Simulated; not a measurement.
# The substitutional impurity Ba_Sr in SrO (Fm-3m) at charge −1, part 2 of 2

One charge state (−1) of a substitutional impurity in SrO (Fm-3m), run in a cell of 54 host atoms with 1 Sr taken out and 1 Ba put in.

Plane-wave PAW DFT, r2SCAN; relaxation and single points of a defect supercell at fixed charge in a uniform background.

So far: Set-up; Geometry, r2SCAN.

## Step 3: Levels and charges at this geometry

Level of this step: plane-wave PAW DFT, r2SCAN; single point of a charged defect supercell on the structure relaxed with r2SCAN; PAW set soft_1.

The relaxed structure is kept and the sampling changed to a 2×2×2 shifted mesh. This run also reports how far each state near the gap is spread, and the spin density at the nuclei.

The sampling is now a 2×2×2 shifted mesh.

The input, qm1_M1.point/input.yaml:

```yaml
crystal:
  checkpoint: "../qm1_M1.relax.run"
  host: checkpoint
total_charge: -1
basis:
  ecutwfc: 500
  xc_grid: 2
hamiltonian:
  xc: r2scan
  pseudopotentials: { kind: paw, paw: { folder: soft_1 } }
kpoints:
  mp_grid: { grid: [2, 2, 2], shift: [0.5, 0.5, 0.5] }
magnetization:
  spin_polarized: true
  initial_magnetization: 1
  spin_locking: { lock_magnetization: hard }
scf:
  occupations: { method: fermi_dirac, width: 0.01 }
  max_iter: 80
output:
  forces: true
  eigenvalues: true
  charged_corrections:
    epsilon: 3.86
    static_epsilon: 21.43
    defect_position: [0.5, 0.5, 0.5]
  eigenstates: { localisation: true }
  populations: true
  efg: {}
  band_densities: [{ bands: [v1, v1] }, { bands: [c1, c1] }]
  write_density: true
  write_potential: true
  volumetric_format: npy
checkpoint:
  read: "../qm1_M1.relax.run"
  write: "../qm1_M1.point.run"
  compress: false
  write_wavefunctions: false
  write_every: 100000
```

Launch:

```
$ dft run input.yaml --threads 4 --pin off --max-ram 15073MiB --backend cpu --events-out ev --progress --plain --runs-dir out
```

Numbers of over 12 decimals in the logs are rounded to 6 here.

Log:

```text
[...]
crystal.checkpoint: the structure is that of <dir>, a `relax` run, at its step 6: its result, under r2scan at a charge of -1 e; 54 atoms read, 0 with a starting moment; crystal.structure_sha256 for this input is
Sr, Ba: output.efg is read without spin–orbit coupling, which moves field gradients at and beside such atoms by some per cent and up to a factor of two; PAW files take it under magnetization.noncollinear and magnetization.spin_orbit
[...]
Crystal: 54 atoms, lattice volume = 927.516 Å³
Basis set: ecut = 500 eV, 23505 PW (Γ), exchange–correlation on 160×160×160 points (8 copies of the dense FFT grid, shifted against one another)
Bands: 271, of which v1, the nominal top of the filled ones, is band 217 counted from 1 (216 counted from 0)
Symmetry: 1 space group operations
[...]
k-points: 4 of 8 (time reversal used)
[...]
Stability of the state it starts from, as read at its close in the collinear treatment: not read, because the mixer in use, unlike msr1, does not test its closes by its own steps (another_mixer); its run was given moments
Starting moments: Σ|m| = 1 μB on 54 of 54 sites; this step starts from the density that it was given
[...]
SCF iter  10: F=-113828.088219 eV  HF=-113828.088219 eV  |F-HF|=3.23e-9  |Δ(HF+E_count)|=   3.95e-8  Δρ=8.73e-7 (↑8.73e-7 ↓8.73e-7)  dr2=1.54e-8  dr2_τ=3.46e-10  dr2_m=7.24e-11  M=1.000 μB ∫|m|=1.140 μB  ethr=9.83e-12  ⟨swp⟩=9.0  Hψ=13049  notcnv=0
SCF 1 converged in 10 iterations: F = -113828.088219 eV  dr2 = 1.54e-8
[...]
this state was not tested for a lower state beside it, because the mixer in use, unlike msr1, does not test its closes by its own steps (another_mixer; see scf.mixing.algorithm and scf.lower_state_search)
SCF converged after 10 iterations
Magnetization: 1.0000 μB (217.0000 up, 216.0000 down)
Absolute magnetization: 1.1354 μB (∫|ρ↑−ρ↓|, with the PAW one-centre terms)
[...]
Per-site moments (μB) at R_I (Å): [(0.00885892, 1.064080), (-0.000126989, 1.058416), (0.00846439, 1.060698), [... 51 left out ...]
Free energy (F): -113828.088219 eV
[...]
Internal energy: -113828.087591 eV  (E = F + TS)
E sigma→0 (E₀):  -113828.087905 eV
Entropy (-TS):   -0.000628 eV (-0.012 meV/atom)
Fermi energy:    11.649458 (↑ 11.759766, ↓ 9.570757) eV
[...]
--- Forces (eV/Å), atoms counted from 1 ---
  atom   1  Sr     0.00788492     0.01325791     0.01072040
  atom   2  O      0.00165570    -0.00013219    -0.00359568
  [... 6 atoms left out ...]
  atom   9  Sr     0.07255264    -0.04872272    -0.05190207
  [... 11 atoms left out ...]
  atom  21  Sr    -0.04700973     0.07208285    -0.04543338
  [... 3 atoms left out ...]
  atom  25  Sr    -0.04654687    -0.04990378     0.07274841
  [... 1 atom left out ...]
  atom  27  Ba     0.00101551    -0.00263396    -0.00153813
  [... 2 atoms left out ...]
  atom  30  O     -0.02733445    -0.04272378     0.06580478
  [... 3 atoms left out ...]
  atom  34  O     -0.03977886     0.06773106    -0.03627183
  [... 1 atom left out ...]
  atom  36  O     -0.06668550     0.03636139     0.03608324
  [... 9 atoms left out ...]
  atom  46  O      0.06345256    -0.03657843    -0.03181881
  [... 1 atom left out ...]
  atom  48  O      0.03889705    -0.06406089     0.03541509
  [... 3 atoms left out ...]
  atom  52  O      0.03201922     0.04302607    -0.06867870
  [... 2 atoms left out ...]
  max |Σ_I F_I| component: 6.24e-3 eV/Å
--- PAW observables at the nuclei: V_zz in 10²¹ V/m², potentials from the cell's mean, atoms counted from 1 ---
  [... 16 lines on atoms farther from the defect left out ...]
  atom   9  Sr V_zz =    +1.262349   η = 0.9577   by run symmetry: allowed
            electrostatic potential = -5511.414389 V   contact ρ = 414135.728793 e/Å³   contact ρ_s (e/Å³): all electrons -0.072569, valence -0.080962
  [... 22 lines on atoms farther from the defect left out ...]
  atom  21  Sr V_zz =    -1.247557   η = 0.9904   by run symmetry: allowed
[...]
atom  25  Sr V_zz =    +1.260742   η = 0.9406   by run symmetry: allowed
[...]
atom  27  Ba V_zz =    +0.521906   η = 0.2571   by run symmetry: allowed
[...]
atom  30  O  V_zz =    -1.405194   η = 0.0173   by run symmetry: allowed
[...]
atom  34  O  V_zz =    -1.407286   η = 0.0166   by run symmetry: allowed
[...]
atom  36  O  V_zz =    -1.408980   η = 0.0194   by run symmetry: allowed
[...]
atom  46  O  V_zz =    -1.410637   η = 0.0190   by run symmetry: allowed
[...]
atom  48  O  V_zz =    -1.418023   η = 0.0162   by run symmetry: allowed
[...]
atom  52  O  V_zz =    -1.419214   η = 0.0189   by run symmetry: allowed
[...]
--- Charged-cell corrections in eV (Makov–Payne, q = -1.000 e, ε = 3.860 of the electrons, 21.430 with the ions) ---
[...]
E_corr1          = +0.552417  (monopole, q²α_M/2εL)
  F Makov-Payne    = n/a  (the rows are of the electrons' constant alone; dft place-levels tells what screens the charge)
[...]
--- Band table (eV; the first three rows and the last of 8) ---
[...]
[... further k-points left out ...]
--- Löwdin populations: 54 sites ---
  site symbol       q [e]    m [muB]
     0     Sr      8.3333     0.0009
     1      O      7.3840    -0.0015
  [... 6 atoms left out ...]
     8     Sr      8.3353     0.0013
  [... 11 atoms left out ...]
    20     Sr      8.3352     0.0013
  [... 3 atoms left out ...]
    24     Sr      8.3353     0.0013
  [... 1 atom left out ...]
    26     Ba      8.2417     0.0012
  [... 2 atoms left out ...]
    29      O      7.3808    -0.0025
  [... 3 atoms left out ...]
    33      O      7.3808    -0.0025
  [... 1 atom left out ...]
    35      O      7.3809    -0.0025
  [... 9 atoms left out ...]
    45      O      7.3809    -0.0025
  [... 1 atom left out ...]
    47      O      7.3809    -0.0025
  [... 3 atoms left out ...]
    51      O      7.3809    -0.0025
  [... 2 atoms left out ...]
  spilling = 0.020484 (of n_electrons = 433.000000)
--- Band densities, each state counted as filled ---
  window                                       electrons  max residual (eV)  cut levels
  bands: [v1, v1]                    1.000000 + 1.000000             3.3e-4           0
  bands: [c1, c1]                    1.000000 + 1.000000             4.0e-4           2
```

The job ended after 6.6 min (4 threads of Arm Neoverse V1, shared host; peak memory 6.5 GiB).

Under r2SCAN at a 2×2×2 shifted mesh the largest force component on this structure is 0.08 eV/Å.

States next to the filling edge at the first k-point, on the run's own zero (eigenstates.tsv). The participation number counts the atoms that a state is spread over, of 54; bands count from 0.

| spin | band | energy (eV) | occupation | participation | largest share on | share |
| --- | --- | --- | --- | --- | --- | --- |
| down | 210 | 7.430 | 1.00 | 25.8 | O24 | 0.05 |
| down | 211 | 7.495 | 1.00 | 26.5 | O10 | 0.05 |
| down | 212 | 7.495 | 1.00 | 26.5 | O22 | 0.05 |
| down | 213 | 7.538 | 1.00 | 10.5 | O2 | 0.15 |
| down | 214 | 7.561 | 1.00 | 8.4 | O36 | 0.18 |
| down | 215 | 7.561 | 1.00 | 8.3 | O34 | 0.19 |
| down | 216 | 11.786 | 0.00 | 45.3 | Ba27 | 0.06 |
| down | 217 | 11.845 | 0.00 | 45.7 | Ba27 | 0.06 |
| down | 218 | 11.845 | 0.00 | 45.8 | Ba27 | 0.06 |
| down | 219 | 12.315 | 0.00 | 46.7 | Ba27 | 0.05 |
| down | 220 | 12.325 | 0.00 | 46.5 | Ba27 | 0.05 |
| up | 211 | 7.496 | 1.00 | 26.5 | O10 | 0.05 |
| up | 212 | 7.496 | 1.00 | 26.5 | O22 | 0.05 |
| up | 213 | 7.536 | 1.00 | 10.6 | O2 | 0.15 |
| up | 214 | 7.561 | 1.00 | 8.5 | O36 | 0.18 |
| up | 215 | 7.561 | 1.00 | 8.4 | O34 | 0.19 |
| up | 216 | 11.723 | 0.97 | 44.2 | Ba27 | 0.07 |
| up | 217 | 11.803 | 0.01 | 45.1 | Ba27 | 0.06 |
| up | 218 | 11.804 | 0.01 | 45.2 | Ba27 | 0.06 |
| up | 219 | 12.257 | 0.00 | 46.4 | Ba27 | 0.05 |
| up | 220 | 12.286 | 0.00 | 46.4 | Ba27 | 0.05 |
| up | 221 | 12.286 | 0.00 | 46.4 | Ba27 | 0.05 |

Valence electrons by atom (Löwdin), nearest atoms first, with the excess over far atoms of the same element, which can also hold differences between inequivalent host sites (the log counts sites from 0):

| atom | distance from the centre (Å) | electrons | excess |
| --- | --- | --- | --- |
| Ba27 | 0.01 | 8.242 | - |
| O46 | 2.67 | 7.381 | 0.003 |
| O30 | 2.68 | 7.381 | 0.003 |
| O34 | 2.68 | 7.381 | 0.003 |
| O48 | 2.68 | 7.381 | 0.003 |
| O52 | 2.68 | 7.381 | 0.003 |
| O36 | 2.68 | 7.381 | 0.003 |
| Sr9 | 3.65 | 8.335 | 0.003 |

The atoms' spheres hold 0.23 of the 1 μB, none over 0.02 μB.

Isotropic hyperfine couplings from the contact spin densities (Fermi contact term with core polarisation, no dipolar part), the largest:

| atom | isotope | distance from the centre (Å) | contact spin density (e/Å³) | A (MHz) |
| --- | --- | --- | --- | --- |
| Ba27 | 137Ba | 0.01 | -0.408 | -30.2 |
| Sr45 | 87Sr | 3.66 | -0.0727 | 2.1 |
| Sr29 | 87Sr | 3.66 | -0.0726 | 2.1 |
| Sr9 | 87Sr | 3.65 | -0.0726 | 2.1 |
| Sr25 | 87Sr | 3.65 | -0.0726 | 2.1 |
| Sr33 | 87Sr | 3.66 | -0.0724 | 2.1 |
| Sr21 | 87Sr | 3.65 | -0.0724 | 2.1 |
| Sr43 | 87Sr | 3.66 | -0.0706 | 2.0 |
| Sr11 | 87Sr | 3.67 | -0.0705 | 2.0 |
| Sr39 | 87Sr | 3.67 | -0.0705 | 2.0 |

Spin density in the ac plane at fractional y = 0.500, through the centre, with atoms of Sr and Ba within 0.45 Å of it.

Ten even steps from '_' (-0.64 × 1e-3 e/Å³) to '@' (6.41 × 1e-3 e/Å³), each cell a mean:
```
::--------::::::::::::::--==----::::--::::::::::::::::::::----
----======--::::::::::::--==++==----::::::::------------::----
----====::::::::::::::::::------------::::::----::::------::::
::------____..----::::::----..____------::::----::____::----::
::::::::..____--==--------==--..__..----::::::----::__..----::
::::::::::----======------------====--::::::::::------------::
::::::::::--============------==++++==--::::::::::::------::::
::::::::::::----================++++++==--::::::::::::::::::::
::::::::::::------====++**++++++******++==--::::::::::::::::::
------------------====++**++==++%%@@##**++++==----------::::--
--==++==..----------==++++::::::++@@@@##**++++++::..------::::
::--====____..--======++**--::==--==##**++======::____--==--::
::::----::____--++++++**%%%%++----::--++====------::__::++==--
--::::------::--++++++**##@@@@++::::++++++==------==--::====--
--::::::::----::----==++**######++++****++==----------::::----
::::::::::::::::::::--==++**++++====++++======------::::::::::
::::::::::::::::::::::--==++++==----============----::::::::::
::::----------::::::::::--==++==----------==========--::::::::
::::----::::----::::::::--::::::------------====::::::::::::::
::::----____..----::::::----..__..------::::----::____::--::::
::::----::....::--::::::------..__..--::::::::::::..__::====--
--::::--------------::::::----==++==--::::::::::::----======--
------::::::----::::::::::::::--==++==::::::::::::::--====----
::------::::::::::::::::----::::--------::::::::::::::------::
```
Columns run along a (10.9 Å), rows up along c (10.9 Å). Atoms in or near the plane, at fractional coordinates: Sr at (0.17, 0.17), Sr at (0.17, 0.50), Sr at (0.17, 0.84), Sr at (0.50, 0.17), Ba at (0.50, 0.50), Sr at (0.50, 0.83), Sr at (0.83, 0.17), Sr at (0.83, 0.50), Sr at (0.83, 0.83).

Valence density in the ac plane at fractional y = 0.500, through the centre, with atoms of Sr and Ba within 0.45 Å of it. It is the smooth field of the valence electrons, not physical close to the nuclei.

Ten even steps from '_' (0.1 e/Å³) to '@' (2.6 e/Å³), each cell a mean:
```
______________________________________________________________
____..----::____________..::--::..____________::----..________
____--##@@%%==..________..**@@%%**::________..==%%@@##--______
____::##@@##@@++..______..++@@##%%##::________==@@%%%%%%--____
______--%%%%@@##::________::**@@@@@@==________..++%%%%@@**..__
________::++**++::__________..==****--..________..--****==..__
____________....________________......______________......____
______________________________________________________________
______________________________________________________________
____..----..____________..----::..____________::----..________
____--##@@%%==..________::++======::________..==%%@@##--______
____::##@@##@@++..______..==--::--==::________--%%%%%%%%--____
______--%%%%@@##::________::==--::====..______..++%%@@@@**..__
________::++##++::__________::======--..________..--****==..__
____________....________________..::..________________....____
______________________________________________________________
______________________________________________________________
____..----::____________..::--::..____________::--::..________
____--##@@%%==..________::**@@%%**::________..==%%@@##--______
____::##@@##@@++..______..**@@##%%##..________--@@%%%%%%--____
______--%%@@@@%%::________::##@@@@@@==________..++@@%%@@**..__
________::++**++::__________..==****--__________..--**##==..__
____________....________________......______________......____
______________________________________________________________
```
Columns run along a (10.9 Å), rows up along c (10.9 Å). Atoms in or near the plane, at fractional coordinates: Sr at (0.17, 0.17), Sr at (0.17, 0.50), Sr at (0.17, 0.84), Sr at (0.50, 0.17), Ba at (0.50, 0.50), Sr at (0.50, 0.83), Sr at (0.83, 0.17), Sr at (0.83, 0.50), Sr at (0.83, 0.83).

Electrostatic potential energy in the ac plane at fractional y = 0.500, through the centre, with atoms of Sr and Ba within 0.45 Å of it. With pseudopotentials it is smooth inside the atoms' cores, unlike the true potential.

Values in eV, 13 rows by 16 columns, each cell a mean:
```
   8    2    2    9   11   10    5    0    7   11   11    7    1    4   10   11
   7  -27 -101  -37    7   10   -4  -85  -67    1   10    3  -56  -89  -12    9
  10   -2  -79  -86   -3   10    6  -47 -107  -23    8    9  -21 -102  -55    4
  11   11    5   -2    4   10   11    7   -1    1    8   11    9    2   -2    6
  10    7    8   10   11    9    6    5    8   10   10    9    7    8   10   11
   7  -17  -53   -9    9    8   -9  -33  -20    5   10    3  -36  -45    1   11
   9  -14 -117  -93   -1    9   -2  -42  -54  -18    7    7  -43 -130  -54    6
  11    9   -9  -26    0   10   10   -2  -20  -12    6   11    6  -17  -17    5
  10   10   10    9    9   10   10    9    8    8    9   10   10   10    9   10
   8   -6  -16    4   11   10    0  -17   -2   10   11    5  -12   -9    8   11
   8  -23 -125  -70    3   10   -3 -101 -104   -7   10    5  -58 -125  -34    8
  11    6  -38  -59   -3   10    9  -19  -68  -17    8   10   -2  -59  -42    3
  11   11    9    6    7   10   11   10    7    6    9   11   10    8    5    8
```
Columns run along a (10.9 Å; values clipped at the 3rd and 97th percentile), rows up along c (10.9 Å). Atoms in or near the plane, at fractional coordinates: Sr at (0.17, 0.17), Sr at (0.17, 0.50), Sr at (0.17, 0.84), Sr at (0.50, 0.17), Ba at (0.50, 0.50), Sr at (0.50, 0.83), Sr at (0.83, 0.17), Sr at (0.83, 0.50), Sr at (0.83, 0.83).

From the caveats of place-levels on the r2SCAN run of this state at a 2×2×2 shifted mesh, each cut to its opening words:

- charge −1 (1 μB): it parts from the run at its places by a charge that spreads by about 3.1 Å along one vector (1.5 Å or more is wide), by its potential at epsilon 3.86, taken [...]
- charge −1 (1 μB): a band-filling correction moves a carrier to the host's band edge, which changes its energy by -0.232 eV
- charge −1 (1 μB): its alignment with the host at atomic sites is doubtful: the cell is too small to show whether the defect's potential has decayed: take a larger one
- charge −1 (1 μB): its moments are held at its close (magnetization.spin_locking), by a field of 0.092 eV a Bohr magneton, and its energy and levels are of the state that this [...]
- charge −1 (1 μB): flagged: stability check not made

## Step 4: Summary of results

| Quantity | Value |
| --- | --- |
| charge | −1 |
| total moment | 1.00 μB, locked in the input |
| energy gained in the first finished relaxation of this state as set up | 0.61 eV, from the randomly displaced start |
| largest displacement from the ideal sites | 0.10 Å |
| neighbours of Ba27 | O 2.68, O 2.68, O 2.68, O 2.68, O 2.68, O 2.68 Å |
| move of Ba27 off its site | 0.00 Å |
| states at the filling edge | highest filled above lowest empty |

**Reading.** At charge −1 the cell relaxes by 0.61 eV from its start (a figure that depends in part on that start) in its first finished relaxation; after the last one (r2SCAN) atoms stand up to 0.10 Å from the ideal sites. place-levels (r2SCAN) holds charge −1 at 1 μB, and puts (0/−1) at 3.84 eV (with band filling) above the valence top, with a gap of 3.80 eV. The energy fell by 0.606 eV from the randomly displaced start; against the sites as typed, O52 ends farthest off, by 0.10 Å, once the mean shift is taken out. Against a neutral run at the same places, place-levels reads the difference in charge as wide (3.14 Å where it is widest against the cell, wide from 1.55 Å); the carrier so read can be that of either run. Under r2SCAN at a 2×2×2 shifted mesh, the highest filled level lies above the lowest empty one, over k-points or spin channels, under a smearing of 0.01 eV. Under r2SCAN at a 2×2×2 shifted mesh, the place-levels run that reads this state adds a band-filling term of -0.23 eV, which it does where it finds carriers beyond a band edge of the host. Under r2SCAN the spin or a carrier reads as spread out; as far as it is, those hyperfine couplings shrink as the cell grows and aren't those of a centre alone. What this leaves open: r2SCAN makes the gap too small and tends to spread out bound carriers; spin–orbit coupling, which can matter with heavy atoms, is left out.

[Logs are printed without paths, hosts, clocks, repeated set-up lines and the standing remarks that a program may print on its own settings, such as how far it seeks lower states.]

[Hosts, paths, dates, database ids (printed as entryN), source tags and the programs' standing remarks are cut or masked in the printed files.]

[A defect's name tells the site on which it was built; relaxed atoms can leave that site.]

[For some hosts the program warned that the k-mesh of the response run may be too coarse for force constants and the static dielectric constant; such warnings are not shown here.]
